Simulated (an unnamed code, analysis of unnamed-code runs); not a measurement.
**A hop of Ca in CaSeO3 (P2_1/c), charge 0**

Aim: the barrier of one jump in CaSeO3 (P2_1/c) at charge 0: V_Ca hop (3.8 Å). The model is a cell of 40 host atoms with 1 Ca taken out; Ca is the atom that moves.

Main program and level: unnamed code; plane-wave PAW DFT, r2SCAN; nudged elastic band between two relaxed defect structures.

This is a report of a sequence of runs, with most program output left out.

## 1. The structure

The cell holds 39 atoms: 7 Ca, 8 Se and 24 O. Cell: a = 9.334 Å, b = 9.334 Å, c = 8.184 Å, α = 65.5°, β = 114.5°, γ = 86.6°. It derives from CaSeO3 (space group P2_1/c). Nearest the centre at fractional (0.439, 0.439, 0.750): O28 at 1.42 Å, O30 at 1.67 Å, Ca3 at 1.92 Å, O19 at 2.28 Å, Se15 at 2.75 Å, O20 at 2.89 Å, Se10 at 3.03 Å, O32 at 3.04 Å.

The cell's shortest repeat is 8.2 Å.

## 2. Relaxation of the start point, charge 0

A barrier is counted from a minimum, so both ends are relaxed first. Small random displacements break the symmetry of the ideal sites, so that the defect can distort if it gains by it. A width of 0.01 eV lets levels that lie close at the Fermi energy share an electron.

A first try with fixed occupations did not converge, so this run has a small smearing.

q0.start_smeared/input.yaml

```yaml
crystal:
  lattice:
    - [6.39837574, 6.79528022, -0.01026838]
    - [-6.39837574, 6.79528022, 0.01026838]
    - [-4.94075515, 0.0, 6.5249436]
  atoms:
    - { symbol: Ca, position: [0.3608041, 0.5109221, 0.12442367] }
    - { symbol: Ca, position: [0.8608041, 0.0109221, 0.12442367] }
    - { symbol: Ca, position: [0.2390779, 0.3891959, 0.62442367] }
    - { symbol: Ca, position: [0.7390779, 0.8891959, 0.62442367] }
    - { symbol: Ca, position: [0.2609221, 0.1108041, 0.37557633] }
    - { symbol: Ca, position: [0.7609221, 0.6108041, 0.37557633] }
    - { symbol: Ca, position: [0.1391959, 0.9890779, 0.87557633] }
    - { symbol: Se, position: [0.49135187, 0.84622359, 0.90235794] }
[... 27 atom lines left out ...]
    - { symbol: O, position: [0.04972367, 0.13566368, 0.01900615] }
    - { symbol: O, position: [0.54972367, 0.63566368, 0.01900615] }
    - { symbol: O, position: [0.15852522, 0.36943843, 0.06924733] }
    - { symbol: O, position: [0.65852522, 0.86943843, 0.06924733] }
basis:
  ecutwfc: 500
  xc_grid: 2
hamiltonian:
  xc: r2scan
kpoints:
  mp_grid: { grid: [1, 1, 1] }
scf:
  occupations: { method: fermi_dirac, width: 0.01 }
  max_iter: 80
output:
  forces: true
relax:
  f_tol: 0.02
  max_steps: 70
  random_displacement: { amplitude: 0.03, seed: 6800 }
```

Run with:

```bash
$ dft run input.yaml --threads 4 --pin off --max-ram 7536MiB --backend cpu --events-out ev --progress --plain --runs-dir out
```

Wall time 62 s (4 threads of Arm Neoverse V2, shared host); peak memory 0.94 GiB.

The steps of the relaxation:

```
step  energy less that of the first step (eV)  largest force component (eV/Å)
   1                                   0.0000                          3.0873
   2                                  -0.9909                          1.1698
   3                                  -1.2910                          0.2521
   4                                  -1.2578                          0.3923
   5                                  -1.3431                          0.1162
   6                                  -1.3368                          0.2468
   7                                  -1.3571                          0.0342
   8                                  -1.3584                          0.0290
   9                                  -1.3588                          0.0155
```

Relaxation steps 4, 6 were tried and not accepted.

The atoms that moved most (Å, from the sites as typed, ahead of the random displacement, the mean shift of all atoms taken out):

```
atom      dx      dy      dz  length
 O23   0.327   0.044   0.180   0.376
 O28   0.303  -0.094  -0.013   0.317
 O19   0.213  -0.184  -0.009   0.282
 O30  -0.165  -0.162   0.020   0.232
 O35   0.107   0.070  -0.192   0.231
 O17  -0.089   0.180   0.021   0.202
Se10   0.150  -0.075   0.102   0.196
 O24   0.187   0.037   0.016   0.191
```

Final coordinates:

```xyz
39
Lattice="6.3984 6.7953 -0.0103 -6.3984 6.7953 0.0103 -4.9408 0.0000 6.5249" Properties=species:S:1:pos:R:3 pbc="T T T"
Ca   -1.6099    5.9291    0.7220
Ca    4.8958    5.9331    0.8236
Ca   -4.0977    4.2503    4.1808
Ca   -3.9843   11.0153    4.0571
Ca   -0.9977    2.4807    2.4004
Ca   -0.7984    9.3495    2.3973
Ca   -9.8542    7.6971    5.7167
Se   -6.7805    9.1945    5.9121
Se   -0.4495    9.0665    5.8725
Se   -4.1085    7.8235    2.7343
Se    2.2005    7.8487    2.5941
Se   -7.0300    5.7303    3.9315
Se   -0.7008    5.6409    3.7900
Se   -4.6044    4.5337    0.6105
Se    1.7001    4.4982    0.6632
O    -6.0173    2.8524    4.5060
O    -6.0243    9.8021    4.5120
O    -7.9156    6.2909    5.2645
O    -1.2623    6.0404    5.2938
O    -1.8653    4.6180    3.1009
O    -1.7485   11.5129    3.1152
O    -3.5822    7.3372    1.2048
O     3.2605    7.4094    1.3978
O    -6.9895    7.0214    2.8383
O    -0.8795    6.9766    2.7756
O     0.9519    3.8513    2.0636
O     1.0417   10.8136    2.0432
O    -3.8589    6.5111    3.7067
O     2.1494    6.5448    3.6965
O    -4.4614    5.3735    6.4237
O    -4.3015   12.3914    6.4205
O    -3.1764    3.1885    6.1091
O    -3.2609   10.0592    6.0561
O    -3.1982    2.1076    3.5378
O    -3.0071    9.0030    3.1986
O    -0.6898    1.3056    0.1197
O    -0.8265    8.0959    0.1637
O    -1.8384    3.5707    0.4594
O    -1.7118   10.4584    0.5001
```

Neighbours of Ca3 at the end:

```
atom  distance (Å)
 O28         2.322
 O32         2.386
 O16         2.397
 O34         2.411
 O27         2.483
 O20         2.507
 O30         2.535
Se15         3.137
```

Read from the output:

```yaml
free_energy: -70231.6232 eV
smearing_term_ts: 0.007304 eV
largest_move_from_the_ideal_geometry_of_this_structure_a_common_shift_of_the_far_atoms_taken_out: 0.3764 Å
```

The relaxation gained 1.359 eV and ended with a largest force component of 0.016 eV/Å.

## 3. Relaxation of the end point, charge 0

The end point is relaxed in the same cell and settings, so that the two energies compare.

q0.end/input.yaml

```yaml
crystal:
  lattice:
    - [6.39837574, 6.79528022, -0.01026838]
    - [-6.39837574, 6.79528022, 0.01026838]
    - [-4.94075515, 0.0, 6.5249436]
  atoms:
    - { symbol: Ca, position: [0.3608041, 0.5109221, 0.12442367] }
    - { symbol: Ca, position: [0.8608041, 0.0109221, 0.12442367] }
    - { symbol: Ca, position: [0.639504, 0.488815, 0.875989] }
[... 6 atom lines left out ...]
    - { symbol: Se, position: [0.40377641, 0.75864813, 0.40235794] }
[... 1 atom line left out ...]
    - { symbol: Se, position: [0.09622359, 0.74135187, 0.59764206] }
    - { symbol: Se, position: [0.59622359, 0.24135187, 0.59764206] }
[... 1 atom line left out ...]
    - { symbol: Se, position: [0.50864813, 0.15377641, 0.09764206] }
[... 3 atom lines left out ...]
    - { symbol: O, position: [0.65659436, 0.2595043, 0.81289658] }
    - { symbol: O, position: [0.38566368, 0.29972367, 0.48099385] }
[... 7 atom lines left out ...]
    - { symbol: O, position: [0.38056157, 0.59147478, 0.56924733] }
[... 1 atom line left out ...]
    - { symbol: O, position: [0.45027633, 0.36433632, 0.98099385] }
[... 1 atom line left out ...]
    - { symbol: O, position: [0.34147478, 0.13056157, 0.93075267] }
[... 2 atom lines left out ...]
    - { symbol: O, position: [0.61433632, 0.70027633, 0.51900615] }
[... 1 atom line left out ...]
    - { symbol: O, position: [0.54972367, 0.63566368, 0.01900615] }
[... 1 atom line left out ...]
    - { symbol: O, position: [0.65852522, 0.86943843, 0.06924733] }
basis:
  ecutwfc: 500
  xc_grid: 2
hamiltonian:
  xc: r2scan
kpoints:
  mp_grid: { grid: [1, 1, 1] }
scf:
  occupations: { method: fermi_dirac, width: 0.01 }
  max_iter: 80
output:
  forces: true
relax:
  f_tol: 0.02
  max_steps: 70
  random_displacement: { amplitude: 0.03, seed: 6800 }
```

Elapsed: 1.7 min, on 4 threads; peak memory 0.94 GiB; 6.4 min of CPU time.

The steps of the relaxation:

```
step  energy less that of the first step (eV)  largest force component (eV/Å)
   1                                   0.0000                          2.2189
   2                                  -0.9823                          1.2795
   3                                  -1.2592                          0.1969
   4                                  -1.1639                          0.3676
   5                                  -1.3138                          0.1994
   6                                  -1.2998                          0.6616
   7                                  -1.3236                          0.0329
   8                                  -1.3253                          0.0599
   9                                  -1.3273                          0.0331
  10                                  -1.3280                          0.0336
  11                                  -1.3281                          0.0252
  12                                  -1.3278                          0.0251
  13                                  -1.3284                          0.0068
```

Relaxation steps 4, 6, 12 were tried and not accepted.

The atoms that moved most (Å, from the sites as typed, ahead of the random displacement, the mean shift of all atoms taken out):

```
atom      dx      dy      dz  length
 O27  -0.327   0.039  -0.182   0.376
 O32  -0.305  -0.101   0.020   0.322
 O16  -0.218  -0.181   0.013   0.284
 O34   0.165  -0.159  -0.022   0.231
 O30  -0.109   0.067   0.181   0.222
 O19   0.089   0.187  -0.022   0.208
Se15  -0.152  -0.075  -0.105   0.199
 O20   0.187   0.044  -0.031   0.194
```

Neighbours of Ca3 at the end:

```
atom  distance (Å)
 O28         2.329
 O33         2.367
 O30         2.396
 O19         2.414
 O37         2.476
 O23         2.495
 O35         2.750
Se10         3.197
```

This step gave:

| Property | Result |
| --- | --- |
| free energy | -70231.6234 eV |
| smearing term TS | 0.007474 eV |
| largest move from the ideal geometry of this structure, a common shift of the far atoms taken out | 0.3688 Å |

The relaxation gained 1.328 eV and ended with a largest force component of 0.0068 eV/Å. The end lies within 1 meV of the start.

## 4. Nudged elastic band, charge 0

5 movable images are laid between the ends on straight lines. Each image feels the true force across the path and a spring force along it. The highest image is set to climb to the top of the path.

This step: plane-wave PAW DFT, r2SCAN; nudged elastic band between two relaxed defect structures.

q0.neb/input.yaml

```yaml
crystal:
  lattice:
    - [6.39837574, 6.79528022, -0.01026838]
    - [-6.39837574, 6.79528022, 0.01026838]
    - [-4.94075515, 0.0, 6.5249436]
  atoms:
    - { symbol: Ca, position: [0.35307919, 0.51945188, 0.11038937] }
    - { symbol: Ca, position: [0.8684051, 0.00472235, 0.12758118] }
    - { symbol: Ca, position: [0.23982961, 0.38565192, 0.64051587] }
    - { symbol: Ca, position: [0.7391388, 0.88187777, 0.6215635] }
    - { symbol: Ca, position: [0.24668349, 0.11838454, 0.36808473] }
    - { symbol: Ca, position: [0.76749922, 0.60838167, 0.36765752] }
    - { symbol: Ca, position: [0.13404812, 0.99867169, 0.874762] }
    - { symbol: Se, position: [0.49628425, 0.85678484, 0.9055127] }
    - { symbol: Se, position: [0.97986544, 0.35437673, 0.90099197] }
    - { symbol: Se, position: [0.41619837, 0.73511783, 0.41855504] }
    - { symbol: Se, position: [0.90335812, 0.25165775, 0.3985879] }
    - { symbol: Se, position: [0.10452964, 0.7387436, 0.60153525] }
    - { symbol: Se, position: [0.58476232, 0.24535202, 0.58138351] }
    - { symbol: Se, position: [0.0095105, 0.65766777, 0.09254292] }
    - { symbol: Se, position: [0.50329342, 0.15867056, 0.10218894] }
    - { symbol: O, position: [0.00604719, 0.41371986, 0.68994511] }
    - { symbol: O, position: [0.51720815, 0.92527262, 0.69086217] }
    - { symbol: O, position: [0.1554633, 0.77030616, 0.80585992] }
    - { symbol: O, position: [0.65931907, 0.22958616, 0.81200077] }
    - { symbol: O, position: [0.37756959, 0.30202426, 0.47535855] }
    - { symbol: O, position: [0.89487504, 0.7993694, 0.47758354] }
    - { symbol: O, position: [0.33098456, 0.74876632, 0.18398656] }
    - { symbol: O, position: [0.88310257, 0.20727098, 0.21528903] }
    - { symbol: O, position: [0.13793437, 0.89534392, 0.43380447] }
    - { symbol: O, position: [0.60896802, 0.41771011, 0.42568221] }
    - { symbol: O, position: [0.48011267, 0.08664112, 0.31688215] }
    - { symbol: O, position: [0.99822551, 0.59311946, 0.31377985] }
    - { symbol: O, position: [0.39676323, 0.56141386, 0.56781765] }
    - { symbol: O, position: [0.86873648, 0.09440039, 0.56774124] }
    - { symbol: O, position: [0.42689283, 0.36387459, 0.98458761] }
    - { symbol: O, position: [0.95559267, 0.8679346, 0.98412874] }
    - { symbol: O, position: [0.34801782, 0.12120491, 0.93662256] }
    - { symbol: O, position: [0.84381905, 0.63649926, 0.92847373] }
    - { symbol: O, position: [0.11444643, 0.19570706, 0.54206761] }
    - { symbol: O, position: [0.61666385, 0.7082211, 0.49006455] }
    - { symbol: O, position: [0.04918161, 0.14294638, 0.01819196] }
    - { symbol: O, position: [0.54073129, 0.65067587, 0.02491105] }
    - { symbol: O, position: [0.14611753, 0.37934696, 0.07004636] }
    - { symbol: O, position: [0.66523197, 0.87384309, 0.07631959] }
basis:
  ecutwfc: 500
  xc_grid: 2
hamiltonian:
  xc: r2scan
kpoints:
  mp_grid: { grid: [1, 1, 1] }
scf:
  occupations: { method: fermi_dirac, width: 0.01 }
  max_iter: 80
output:
  forces: true
neb:
  images: 5
  f_tol: 0.05
  climbing: true
  initial_path: linear
  max_iterations: 45
  order_check: false
  final_atoms:
    - { symbol: Ca, position: [0.35589962, 0.52378094, 0.1315657] }
    - { symbol: Ca, position: [0.86526417, 0.00359697, 0.13035818] }
    - { symbol: Ca, position: [0.62827971, 0.49640403, 0.87609232] }
[... 6 atom lines left out ...]
    - { symbol: Se, position: [0.40425538, 0.76710889, 0.40505706] }
[... 1 atom line left out ...]
    - { symbol: Se, position: [0.10140779, 0.73655708, 0.59739454] }
    - { symbol: Se, position: [0.60467089, 0.25251345, 0.59363059] }
[... 1 atom line left out ...]
    - { symbol: Se, position: [0.48188397, 0.17327132, 0.0796688] }
[... 3 atom lines left out ...]
    - { symbol: O, position: [0.67289593, 0.27444496, 0.807733] }
    - { symbol: O, position: [0.39851099, 0.29702094, 0.4744223] }
[... 7 atom lines left out ...]
    - { symbol: O, position: [0.38288369, 0.60182916, 0.56949808] }
[... 1 atom line left out ...]
    - { symbol: O, position: [0.45423292, 0.37394423, 1.00686461] }
[... 1 atom line left out ...]
    - { symbol: O, position: [0.30825775, 0.15269268, 0.93184944] }
[... 2 atom lines left out ...]
    - { symbol: O, position: [0.61471122, 0.7125988, 0.51414094] }
[... 1 atom line left out ...]
    - { symbol: O, position: [0.54678856, 0.65130246, 0.02147708] }
[... 1 atom line left out ...]
    - { symbol: O, position: [0.64231363, 0.89462266, 0.0651363] }
```

Run time: 18 min. Hardware: 4 threads; peak memory 3 GiB.

Images along the path:

```
image  path (Å)  energy (eV)      Ca3: x, y, z (Å)
    0     0.000       0.0000  -4.098, 4.250, 4.181
    1     1.010       0.4636  -3.824, 4.559, 4.298
    2     2.021       1.2527  -3.394, 5.211, 4.582
    3     3.032       1.6517  -3.195, 5.977, 4.792
    4     3.878       1.2266  -3.227, 6.731, 5.064
    5     4.724       0.3571  -3.352, 7.335, 5.412
    6     5.570      -0.0002  -3.485, 7.643, 5.715
```

Read from the output:

```
free energy      : -70229.9715 eV
smearing term TS : 0.001730 eV
barrier forward  : 1.652 eV
barrier backward : 1.652 eV
end less start   : -1.99e-4 eV
hop length       : 3.773 Å
```

Track of the atom that was set to move:

```
image   x (Å)  y (Å)  z (Å)  nearest neighbour  distance (Å)
    0  -4.098   4.25  4.181                  O         2.322
    1  -3.824  4.559  4.298                  O         2.195
    2  -3.394  5.211  4.582                  O         2.108
    3  -3.195  5.977  4.792                  O         2.118
    4  -3.227  6.731  5.064                  O         2.194
    5  -3.352  7.335  5.412                  O          2.32
    6  -3.485  7.643  5.715                  O         2.329
```

The band met its tolerance of 0.05 eV/Å after 14 iterations, with image 3 on top (the start counts as 0). Ca3, which moves farthest between the ends, has 7 O at 2.32 to 2.53 Å nearest at the start and 4 O at 2.12 to 2.40 Å at the top.

## 5. Outcome

```
barrier forward                         : 1.65 eV
barrier backward                        : 1.65 eV
end less start                          : 0.00 eV
hop length                              : 3.77 Å
band iterations, as the log counts them : 14
```

The top of the band lies 1.65 eV above the start and 1.65 eV above the end. At an end point levels at the Fermi energy are partly filled, so the charge state there isn't a clean one. With an assumed prefactor of 1e13 per second it gives one hop a second along this one path at about 640 K; whether such hops link up through the crystal wasn't checked. At the top Ca3 stands 2.12 Å from its nearest O, 0.20 Å closer than at the start. The order of the top as a saddle was not checked for all atoms, so a bent path could be lower. Keep in mind: sampling at the zone centre alone can move energies of charged and open-shell states by tenths of an eV or more in cells of this size; periodic copies of the defect are only 8.2 Å apart.

[Logs are printed without paths, hosts, clocks, repeated set-up lines and the standing remarks that a program may print on its own settings, such as how far it seeks lower states.]

[Hosts, paths, dates, database ids (printed as entryN), source tags and the programs' standing remarks are cut or masked in the printed files.]
